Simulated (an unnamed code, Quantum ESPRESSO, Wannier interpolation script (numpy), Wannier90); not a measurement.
# Berry curvature and Hall response of Fe4N, part 2 of 3

How large a transverse current does the Berry curvature of Fe4N drive, and how does it follow the filling?

Quantum ESPRESSO and Wannier90; PBE, plane waves, spinors with spin–orbit coupling; Wannier interpolation.

So far. Step 2 (Self-consistent run): The run ends ferromagnetic, in the typed pattern.

**7. Check of the interpolation**

Level of this step: PBE plane-wave DFT on spinors with spin-orbit coupling, PseudoDojo norm-conserving fully relativistic potentials; Wannier interpolation (Wannier90).

Before any sum the model is held against the path.

File w.win:

```
(the same file with)
geninterp = true
```

Launch:

```
$ OMP_NUM_THREADS=1 postw90.x w > geninterp.out
```

Output:

```text
[excerpt: banners, tables of k-points and intermediate centres left out]
                                    SYSTEM
                                    ------
                              Lattice Vectors (Ang)
                    a_1     3.673673   0.000000   0.000000
                    a_2     0.000000   3.673673   0.000000
                    a_3     0.000000   0.000000   3.673673
                   Unit Cell Volume:      49.57943  (Ang^3)
                        Reciprocal-Space Vectors (Ang^-1)
                    b_1     1.710328   0.000000   0.000000
                    b_2     0.000000   1.710328   0.000000
                    b_3     0.000000   0.000000   1.710328
 *----------------------------------------------------------------------------*
 |   Site       Fractional Coordinate          Cartesian Coordinate (Ang)     |
 +----------------------------------------------------------------------------+
 | fe   1   0.00000   0.50000   0.50000   |    0.00000   1.83684   1.83684    |
 | fe   2   0.50000   0.50000   0.00000   |    1.83684   1.83684   0.00000    |
 | fe   3   0.50000   0.00000   0.50000   |    1.83684   0.00000   1.83684    |
 | fe   4   0.00000   0.00000   0.00000   |    0.00000   0.00000   0.00000    |
 | n    1   0.50000   0.50000   0.50000   |    1.83684   1.83684   1.83684    |
 *----------------------------------------------------------------------------*
 *-------------------------------- POSTW90 -----------------------------------*
 |  Number of Wannier Functions               :                80             |
 |  Number of electrons per state             :                 1             |
 |  Scissor shift applied to conduction bands :             0.000             |
 |  Number of valence bands                   :       not defined             |
[... cut ...]
 |  Global interpolation k-points defined     :                 F             |
 *----------------------------------------------------------------------------*
 *----------------------------------------------------------------------------*
 *------------------------Generic Band Interpolation--------------------------*
 |  Compute Properties at given k-points      :                 T             |
 |  Calculate band gradients                  :                 F             |
 |  Write data into a single file             :                 T             |
 *----------------------------------------------------------------------------*
 *---------------------------------- K-MESH ----------------------------------*
 +----------------------------------------------------------------------------+
 |                    Distance to Nearest-Neighbour Shells                    |
 |                    ------------------------------------                    |
 |          Shell             Distance (Ang^-1)          Multiplicity         |
 |          -----             -----------------          ------------         |
 +----------------------------------------------------------------------------+
 | The b-vectors are chosen automatically                                     |
 | The following shells are used:                       1                     |
 +----------------------------------------------------------------------------+
 |                        Shell   # Nearest-Neighbours                        |
 |                        -----   --------------------                        |
 |                          1               6                                 |
 +----------------------------------------------------------------------------+
 | Completeness relation is fully satisfied [Eq. (B1), PRB 56, 12847 (1997)]  |
 +----------------------------------------------------------------------------+
 |                  b_k Vectors (Ang^-1) and Weights (Ang^2)                  |
 |                  ----------------------------------------                  |
 |            No.         b_k(x)      b_k(y)      b_k(z)        w_b           |
 |            ---        --------------------------------     --------        |
 +----------------------------------------------------------------------------+
 |                           b_k Directions (Ang^-1)                          |
 |                           -----------------------                          |
 |            No.           x           y           z                         |
 |            ---        --------------------------------                     |
 +----------------------------------------------------------------------------+
 Reading restart information from file w.chk :
 written on   at 02:47:24 ... done
 *---------------------------------------------------------------------------*
 |                      Generic Band Interpolation routines                  |
 *---------------------------------------------------------------------------*
 |                                All done.                                  |
 *---------------------------------------------------------------------------*
 *===========================================================================*
 *===========================================================================*
 All done: postw90 exiting
[key lines of the parts left out:]
|  Fermi energy (eV)                         :             0.000             |
```

Wannier model against the run's bands. Electronic bands along the path, in eV, zero at the Fermi level; # counts the bands kept:

```tsv
point	#30	#31	#32	#33	#34	#35	#36	#37
Γ	-0.64	-0.56	-0.54	-0.51	0.17	0.17	1.79	1.81
halfway	-0.77	-0.65	-0.26	-0.25	0.18	0.19	1.22	1.22
X	-0.67	-0.64	-0.22	0.10	0.12	0.12	0.42	0.42
halfway	-0.91	-0.51	-0.13	-0.12	0.00	0.38	0.50	0.72
M	-0.66	-0.63	-0.03	0.05	0.18	0.39	0.60	0.72
halfway	-0.53	-0.36	-0.19	-0.12	-0.08	0.03	1.06	1.06
Γ	-0.64	-0.56	-0.54	-0.51	0.17	0.17	1.79	1.81
halfway	-0.65	-0.63	0.07	0.09	0.44	0.45	0.49	0.57
R	-0.73	-0.73	-0.62	-0.61	-0.58	-0.25	-0.24	1.50
halfway	-0.88	-0.72	-0.35	0.00	0.07	0.09	0.73	1.18
X	-0.67	-0.64	-0.22	0.10	0.12	0.12	0.42	0.42
```

The same for DFT:

```tsv
point	#30	#31	#32	#33	#34	#35	#36	#37
Γ	-0.64	-0.56	-0.54	-0.51	0.17	0.17	1.79	1.81
X	-0.67	-0.64	-0.22	0.10	0.12	0.12	0.42	0.42
M	-0.66	-0.63	-0.03	0.05	0.18	0.39	0.60	0.72
Γ	-0.64	-0.56	-0.54	-0.51	0.17	0.17	1.79	1.81
R	-0.73	-0.73	-0.62	-0.61	-0.58	-0.25	-0.24	1.50
X	-0.67	-0.64	-0.22	0.10	0.12	0.12	0.42	0.42
```

Read from the output:

```
miss along the path near the Fermi energy, r.m.s.  : 0.007 eV
miss along the path near the Fermi energy, largest : 0.0923 eV
```

**8. Berry-phase sums**

The Berry curvature peaks sharply where spin–orbit coupling splits states near the Fermi energy, so the sum is repeated on finer meshes, and a temperature smooths the occupation step.

A script takes Wannier90's subspace and gauge as they are, with no iterations of its own, and reads the exact spin matrices. Pairs of states closer than 0.02 eV are damped in the spin and orbital sums (the key broadening serves the optics alone). Meshes are rounded to multiples of the Wannier mesh, and the results are averaged over the point group, which imposes its zeros and equalities. The key l_leaves_out drops the listed p shells from the orbital operator. Vectors are given as (σ_yz, σ_zx, σ_xy). The axis is that of the majority spin, which the programs print as a positive magnetization (up less down electrons); the magnetic moment of electrons points against their spin, so papers that count along it give the other sign.

File berry.in:

```
seed = w
model = wannier90
reduce_mesh = true
fermi_energy = 19.10597
temperature = 300
threads = 8
electrons = 37
moments = -0.000 -0.000 1.967  -0.000 0.000 1.967  0.000 -0.000 1.967  0.000 0.000 2.667  0.000 0.000 0.034
meshes = 28 28 28  56 56 56  84 84 84
outer_window = 0.5 71.98
frozen_window = 0.5 22.11
l_leaves_out = 2 5 8 11  # p shells of the metals
broadening = 0.1
plane = -0.0 -0.5 -0.5  0 1 0  0 0 1
plane_points = 61
node_window = 0.2
node_mesh = 10
```

Launch:

```
$ python berry.py berry.in
```

Output:

```text
Wannier interpolation of Berry-phase quantities

 bands 162, functions 80, k-points 64 (4 4 4), neighbours 6
 states in the outer window: 152 to 161; frozen: 48 to 51
 subspace: Omega_I = 41.0921 A^2 [...]; least singular value of the projections 2.39e-01; [...]; share on the trial orbitals 0.9876
 total spread 53.5582 A^2
   n      centre (A)                     spread (A^2)
   1    0.1756    2.2564    1.3994     0.8663
   2    0.1599    1.5564    2.3850     0.8320
   3    0.1425    2.0201    2.4288     0.8366
   4    0.1305    1.6607    1.2234     0.8114
   5   -0.5523    1.8498    1.8101     0.8924
   6   -0.5606    1.7664    1.9013     0.8858
[...]
sums are averaged over 16 operations of the point group (8 with time reversal)
 Fermi level of the model for 37 electrons at 300 K: 19.1196 eV (+14 meV from the typed one)
 model ready after 37 s

 anomalous Hall conductivity at the Fermi level (S/cm)
   mesh            T = 0: yz          zx          xy    |  T: yz          zx          xy       seconds   points summed
   28   28   28          0.0         0.0     -1508.8  |         0.0         0.0     -1170.6      59.0     21952
   56   56   56          0.0         0.0     -1508.1  |         0.0         0.0     -1209.6      49.3     18432
   84   84   84          0.0         0.0     -1566.9  |         0.0         0.0     -1238.0     124.0     46464
 mesh 28 28 28: spin Hall z:xy x:yz y:zx      -3.6     -76.3     -81.5; orbital    2055.9    2085.4    2117.9; Nernst   0.000   0.000  -2.831
 mesh 56 56 56: spin Hall z:xy x:yz y:zx      -2.3     -55.9     -87.6; orbital    2069.0    2077.8    2118.6; Nernst   0.000   0.000  -2.629
 mesh 84 84 84: spin Hall z:xy x:yz y:zx      -7.7     -59.5     -90.8; orbital    2056.3    2065.0    2111.1; Nernst   0.000   0.000  -2.163
 largest part removed by the averaging on the shifted mesh 28 28 28 (noise of model and mesh): ahc 25, shc 16, ohc 48

 at the Fermi level, T = 300 K: states below 37.000, density of states 6.817 /eV a cell
 anomalous Nernst conductivity yz zx xy (A/(m K)):     0.000     0.000    -2.163
 plasma energies xx yy zz (eV):    4.135    4.135    4.132
 spin moment of the model (muB):    0.000    0.000    9.339
 orbital moment about the atoms (muB):   0.0000   0.0000   0.2868
 spin Hall conductivity ((hbar/e) S/cm); rows current, columns field
   x         0.0        0.0        0.0
             0.0        0.0      -59.5
             0.0       90.8        0.0
   y         0.0        0.0       59.5
             0.0        0.0        0.0
           -90.8        0.0        0.0
   z         0.0       -7.7        0.0
             7.7        0.0        0.0
             0.0        0.0        0.0
 orbital (atom-centred) Hall conductivity ((hbar/e) S/cm); rows current, columns field
   x         0.0        0.0        0.0
             0.0        0.0     2065.0
             0.0    -2111.1        0.0
   y         0.0        0.0    -2065.0
             0.0        0.0        0.0
          2111.1        0.0        0.0
   z         0.0     2056.3        0.0
         -2056.3        0.0        0.0
             0.0        0.0        0.0
[...]
curvature map on 61 x 61 points: largest |Omega| x y z (A^2)       42.4     2916.4     3666.8

 touching points of neighbouring bands within 0.2 eV: 40 found (41 s; the search isn't exhaustive)
    k (fractional)              lower band  E-EF (eV)  Chern number
   0.0420  -0.0360  -0.0372       38       0.178 line or unresolved
   0.2218   0.2258   0.2227       36       0.068 line or unresolved
  -0.2835   0.2370  -0.0871       38       0.029 line or unresolved
  -0.2001   0.4030  -0.4995       37      -0.114 line or unresolved
  -0.2949  -0.3246   0.0004       37      -0.021 line or unresolved
   0.0859   0.0527   0.2163       38       0.168 line or unresolved
   0.2333  -0.2899  -0.0862       38       0.031 line or unresolved
  -0.3331  -0.2933   0.0008       37      -0.024 line or unresolved
  -0.2665  -0.3124   0.0023       38       0.002 line or unresolved
   0.0682   0.1618   0.1395       38       0.182 line or unresolved
  -0.1653  -0.4381  -0.1089       37       0.153 line or unresolved
  -0.4630  -0.1568  -0.1182       37       0.178 line or unresolved
  -0.3781  -0.1985  -0.0046       38       0.071 line or unresolved
   0.2367   0.2800  -0.0910       38       0.030 line or unresolved
   0.1698  -0.0054   0.1527       38       0.165 line or unresolved
   0.2849   0.2409  -0.0864       38       0.028 line or unresolved
   0.3166   0.3178  -0.0464       36      -0.034 line or unresolved
  -0.2861   0.4079  -0.2800       38       0.025 line or unresolved
  -0.1503  -0.2725  -0.1991       37       0.054 line or unresolved
  -0.3171   0.3170   0.0467       36      -0.032 line or unresolved
   0.3074  -0.0004   0.3861       36      -0.086 line or unresolved
   0.1803  -0.2064  -0.1746       37       0.059 line or unresolved
   0.0003   0.3074   0.3877       36      -0.084 line or unresolved
  -0.1852   0.1997  -0.1791       37       0.062 line or unresolved
   0.0109   0.0135  -0.2412       38       0.179 line or unresolved
   0.4055  -0.2831  -0.2787       38       0.033       +1
   0.3348  -0.2912  -0.0007       37      -0.024 line or unresolved
   0.2102  -0.1577  -0.2719       37       0.067 line or unresolved
  -0.3229  -0.3249  -0.3116       37      -0.023 line or unresolved
  -0.4919   0.0001  -0.2778       37      -0.079 line or unresolved
  -0.2899   0.3483   0.0000       37      -0.027 line or unresolved
   0.3173   0.3185   0.0461       36      -0.034 line or unresolved
   0.0185  -0.1643   0.1546       38       0.167 line or unresolved
  -0.2936  -0.1421  -0.1845       37       0.059 line or unresolved
   0.0231  -0.4991  -0.4982       36      -0.004 line or unresolved
  -0.1673  -0.0370   0.1481       38       0.169 line or unresolved
   0.0003   0.3090   0.3846       36      -0.084 line or unresolved
   0.3063   0.0000  -0.3900       36      -0.087 line or unresolved
   0.2895   0.4008  -0.0012       37      -0.058 line or unresolved
  -0.2540  -0.1050  -0.2530       38       0.036 line or unresolved

 done after 343 s
```

It took 5.7 min on 8 threads; peak memory 1.1 GiB; 36 min of CPU time.

The model follows the run's bands within 1.5 eV of the Fermi energy to 7 meV r.m.s. and 92 meV at worst, inside the 50 and 400 meV that were set as limits.

On the meshes from coarse to fine the Hall conductivity along the spin axis at 300 K reads -1171, -1210 and -1238 S/cm. The last step changes it by about 2 %, in the same direction as the step before and not much less, so it is still drifting.

On the meshes from coarse to fine the spin Hall component z:xy at 300 K reads -4, -2 and -8 (hbar/e) S/cm. The value is small, and the last step changes it by about 5.

T = 300 K, mesh [84, 84, 84]. The anomalous Hall conductivity, xy by shift of the Fermi energy, zero at the neutral filling:

shift of the Fermi energy (eV), anomalous Hall conductivity, xy (S/cm) and a bar from the least value:
```
    -1.50       -373 ####################
    -1.40      -1090 ######
    -1.30       -603 ###############
    -1.20        174 ##############################
    -1.10         43 ###########################
    -1.00       -195 #######################
    -0.90       -603 ###############
    -0.80       -491 #################
    -0.65       -727 #############
    -0.55       -367 ####################
    -0.45       -254 ######################
    -0.35       -236 ######################
    -0.25       -594 ###############
    -0.15      -1394 
    -0.05      -1387 
     0.00      -1238 ###
     0.05      -1080 ######
     0.15       -803 ###########
     0.25       -697 #############
     0.35       -584 ###############
     0.45       -569 ################
     0.55       -684 ##############
     0.65       -578 ################
     0.80       -569 ################
     0.90       -708 #############
     1.00       -448 ##################
     1.10       -243 ######################
     1.20       -167 #######################
     1.30       -706 #############
     1.40       -875 ##########
     1.50       -164 ########################
```

T = 300 K, mesh [84, 84, 84]. Table of spin Hall conductivity, z:xy by shift of the Fermi energy, zero at the neutral filling:

```tsv
shift of the Fermi energy (eV)	spin Hall conductivity, z:xy ((hbar/e) S/cm)
-1.50	-252
-1.40	-382
-1.30	-168
-1.20	28.4
-1.10	129
-1.00	265
-0.90	420
-0.80	119
-0.65	-90.2
-0.55	-102
-0.45	-35.9
-0.35	11.8
-0.25	-57.7
-0.15	-167
-0.05	-51.8
0.00	-7.7
0.05	-75.9
0.15	-143
0.25	-198
0.35	-187
0.45	-55.2
0.55	-82.6
0.65	-144
0.80	-182
0.90	-238
1.00	-73.4
1.10	-18.9
1.20	-12.3
1.30	-138
1.40	-75.6
1.50	171
```

The orbital current is built from atom-centred L of d and f shells and p of p-block atoms; its size, and at times its sign, hang on that choice and on the model.

T = 300 K, mesh [84, 84, 84]. The orbital Hall conductivity, z:xy by shift of the Fermi energy, zero at the neutral filling:

shift of the Fermi energy (eV), orbital Hall conductivity, z:xy ((hbar/e) S/cm) and a bar from the least value:
```
    -1.50       3152 ##############################
    -1.40       3000 ############################
    -1.30       2862 #########################
    -1.20       2920 ##########################
    -1.10       2933 ##########################
    -1.00       2773 ########################
    -0.90       2410 ##################
    -0.80       2608 #####################
    -0.65       2627 #####################
    -0.55       2537 ####################
    -0.45       2453 ###################
    -0.35       2334 #################
    -0.25       2244 ###############
    -0.15       2162 ##############
    -0.05       2092 #############
     0.00       2056 ############
     0.05       1999 ###########
     0.15       1853 #########
     0.25       1856 #########
     0.35       1810 ########
     0.45       1732 #######
     0.55       1712 #######
     0.65       1682 ######
     0.80       1603 #####
     0.90       1624 #####
     1.00       1710 #######
     1.10       1606 #####
     1.20       1426 ##
     1.30       1303 
     1.40       1442 ##
     1.50       1627 #####
```

Sign(Ω) log10(1 + |Ω|/Å²), Ω along z of the filled states over k along [0.0, 1.0, 0.0] and k along [0.0, 0.0, 1.0].

Values, 12 rows by 16 columns, each cell a mean:
```
 0.08  1.15  1.89  0.36  0.23  0.30  0.65  1.13  1.13  0.63  0.27  0.20  0.28  1.81  1.01 -0.02
-1.17 -0.97  1.05  0.43  0.35  0.23  0.23  0.59  0.61  0.22  0.17  0.30  0.41  1.06 -1.02 -1.15
-0.10  0.08  0.02  0.33  0.39 -0.47 -0.23 -0.01  0.00 -0.17 -0.41  0.33  0.26 -0.02  0.06 -0.10
 0.01  0.12  0.10  0.21  0.26  0.26  0.19  0.15  0.17  0.22  0.33  0.30  0.25  0.05  0.10  0.00
 0.03  0.39  0.60  0.30  0.37  0.15  0.10  0.10  0.12  0.14  0.20  0.40  0.40  0.66  0.26 -0.04
-0.25  0.45  0.03  0.64  0.21  0.09  0.08  0.09  0.10  0.10  0.12  0.21  0.60  0.03  0.10 -0.33
-0.20  0.62  0.11  0.72  0.21  0.10  0.09  0.09  0.09  0.09  0.11  0.20  0.56  0.03  0.13 -0.32
 0.06  0.45  0.63  0.39  0.40  0.15  0.10  0.11  0.11  0.13  0.18  0.40  0.37  0.63  0.23 -0.05
 0.01  0.13  0.07  0.23  0.29  0.26  0.17  0.14  0.16  0.22  0.35  0.31  0.25  0.11  0.09 -0.01
-0.10  0.09  0.01  0.26  0.32 -0.50 -0.24 -0.02 -0.01 -0.18 -0.37  0.42  0.40  0.02  0.07 -0.10
-1.29 -1.11  1.04  0.42  0.33  0.12  0.20  0.69  0.70  0.23  0.19  0.32  0.43  1.05 -0.99 -1.26
 0.06  1.14  1.87  0.37  0.22  0.29  0.64  1.12  1.14  0.64  0.27  0.20  0.28  1.81  1.02 -0.02
```
Columns: k along [0.0, 1.0, 0.0] from -0.5 to 0.5; rows upwards: k along [0.0, 0.0, 1.0] from -0.5 to 0.5.

Touching points found near the Fermi energy:

```tsv
k1	k2	k3	lower band of the model	E - EF (eV)	Chern number (0: line or unresolved)
0.042	-0.036	-0.0372	38	0.178	0
0.2218	0.2258	0.2227	36	0.068	0
-0.2835	0.237	-0.0871	38	0.029	0
-0.2001	0.403	-0.4995	37	-0.114	0
-0.2949	-0.3246	4.00e-4	37	-0.021	0
0.0859	0.0527	0.2163	38	0.168	0
0.2333	-0.2899	-0.0862	38	0.031	0
-0.3331	-0.2933	8.00e-4	37	-0.024	0
-0.2665	-0.3124	0.0023	38	0.002	0
0.0682	0.1618	0.1395	38	0.182	0
-0.1653	-0.4381	-0.1089	37	0.153	0
-0.463	-0.1568	-0.1182	37	0.178	0
-0.3781	-0.1985	-0.0046	38	0.071	0
0.2367	0.28	-0.091	38	0.03	0
0.1698	-0.0054	0.1527	38	0.165	0
0.2849	0.2409	-0.0864	38	0.028	0
0.3166	0.3178	-0.0464	36	-0.034	0
-0.2861	0.4079	-0.28	38	0.025	0
-0.1503	-0.2725	-0.1991	37	0.054	0
-0.3171	0.317	0.0467	36	-0.032	0
0.3074	-4.00e-4	0.3861	36	-0.086	0
0.1803	-0.2064	-0.1746	37	0.059	0
3.00e-4	0.3074	0.3877	36	-0.084	0
-0.1852	0.1997	-0.1791	37	0.062	0
0.0109	0.0135	-0.2412	38	0.179	0
0.4055	-0.2831	-0.2787	38	0.033	1
0.3348	-0.2912	-7.00e-4	37	-0.024	0
0.2102	-0.1577	-0.2719	37	0.067	0
-0.3229	-0.3249	-0.3116	37	-0.023	0
-0.4919	1.00e-4	-0.2778	37	-0.079	0
-0.2899	0.3483	0	37	-0.027	0
0.3173	0.3185	0.0461	36	-0.034	0
0.0185	-0.1643	0.1546	38	0.167	0
-0.2936	-0.1421	-0.1845	37	0.059	0
0.0231	-0.4991	-0.4982	36	-0.004	0
-0.1673	-0.037	0.1481	38	0.169	0
3.00e-4	0.309	0.3846	36	-0.084	0
0.3063	0	-0.39	36	-0.087	0
0.2895	0.4008	-0.0012	37	-0.058	0
-0.254	-0.105	-0.253	38	0.036	0
```

(Part 2 of 3 ends here.)

[Logs and program files are shortened in this print: banners, set-up blocks, solver, clock and traceback lines can be left out without a mark of their own.]

[Logs are printed without paths, hosts, clocks, repeated set-up lines and the standing remarks that a program may print on its own settings, such as how far it seeks lower states.]

[Hosts, paths, dates, database ids (printed as entryN), source tags and the programs' standing remarks are cut or masked in the printed files.]

[Where a cell is said to come from a database of computed structures, the database is the Materials Project.]

[Lattice constants of own cells that a recipe calls measured were typed without a cited source.]

[This study's Quantum ESPRESSO runs used version 7.5.]
